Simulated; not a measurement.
Entries from a set of simulations; values are calculated unless marked as measured. Some values are withheld and marked by numbers in brackets.

```
! title: Angle-resolved view of monolayer MgCl2
! method: DFT, PBEsol, plane-wave PAW, default files, scalar-relativistic
! program: unnamed code
! settings of one run: cutoff 420 eV, 8×8×1 k-mesh, Fermi-Dirac occupations, smearing width 0.02 eV, photon energies (21.2, 40.8, 100, 1486.7, 9251.7) eV, gaussian fwhm 0.6 eV, lorentzian fwhm at zero 0.1 eV, lorentzian slope 0.03 eV per eV, sample temperature 77 K, light linear, analyser angle 10 deg from the beam (unpolarised) or the polarisation (linear), emission gaussian fwhm 0.5 eV, emission angle 60 deg from the normal, DOS method Gaussian, spectral half width 0.2 eV, supercell matrix ([1, 0, 0], [0, 1, 0], [0, 0, 1]), primitive lattice ([3.933483, 0.0, 0.0], [0.0, 3.933483, 0.0], [0.0, 0.0, 17.661943]) Å, paw
! cost: 2 runs, 7.2 s in all on 4 threads of Intel Xeon Platinum 8488C (Sapphire Rapids), shared host (the runs of this entry)
! notes: The program’s warnings: xc potential rough in thin density. The Cl 3p share drops to 34 % at 40.8 eV: its radial node makes the dipole matrix element pass through a Cooper minimum near there. The affinity uses the Kohn–Sham gap, which is too small, so the true affinity is lower and the true ionisation potential usually higher.
! ionisation potential: 8.05 eV
! electron affinity (Kohn–Sham): [1]
CELL_PARAMETERS angstrom
3.93348 0.00000 0.00000
0.00000 3.93348 0.00000
0.00000 0.00000 17.66194
ATOMIC_POSITIONS crystal
Cl 0.00000 0.50000 0.57389
Mg 0.50000 0.50000 0.50000
Cl 0.50000 0.00000 0.42611
```

```
! title: Bilayer MgCl2: surface electronic structure
! method: DFT, PBEsol, plane-wave PAW, default files, scalar-relativistic
! program: unnamed code
! settings of one run: cutoff 420 eV, 8×8×1 k-mesh, Fermi-Dirac occupations, smearing width 0.02 eV, photon energies (21.2, 40.8, 250, 1486.7, 8047.8) eV, gaussian fwhm 0.3 eV, lorentzian fwhm at zero 0.2 eV, sample temperature 300 K, light unpolarised, analyser angle 54.7 deg from the beam (unpolarised) or the polarisation (linear), emission gaussian fwhm 0.3 eV, DOS method Gaussian, spectral half width 0.1 eV, supercell matrix ([1, 0, 0], [0, 1, 0], [0, 0, 1]), primitive lattice ([3.933483, 0.0, 0.0], [0.0, 3.933483, 0.0], [0.0, 0.0, 23.326278]) Å, paw
! cost: 2 runs, 17 s in all on 4 threads of Intel Xeon Platinum 8488C (Sapphire Rapids), shared host (the runs of this entry)
! notes: The program’s warnings: xc potential rough in thin density. The affinity uses the Kohn–Sham gap, which is too small, so the true affinity is lower and the true ionisation potential usually higher.
! ionisation potential: 8.05 eV
! electron affinity (Kohn–Sham): 3.01 eV
CELL_PARAMETERS angstrom
3.93348 0.00000 0.00000
0.00000 3.93348 0.00000
0.00000 0.00000 23.32628
ATOMIC_POSITIONS crystal
Cl 0.00000 0.50000 0.66035
Mg 0.50000 0.50000 0.60455
Cl 0.50000 0.00000 0.54930
Cl 0.00000 0.50000 0.45070
Mg 0.50000 0.50000 0.39545
Cl 0.50000 0.00000 0.33965
```

Fill in the bracketed values.

[1] electron affinity (Kohn–Sham) (MgCl2): 2.77 eV. The valence top of monolayer MgCl2 lies 8.05 eV below the vacuum and the lowest empty level 2.77 eV.

[Logs are printed without paths, hosts, clocks, repeated set-up lines and the standing remarks that a program may print on its own settings, such as how far it seeks lower states.]

[Hosts, paths, dates, database ids (printed as entryN), source tags and the programs' standing remarks are cut or masked in the printed files.]

[Maps of the electrostatic potential energy from the program leave out the sawtooth potential of an applied field or a dipole correction, so their vacuum need not be flat; work functions include it.]
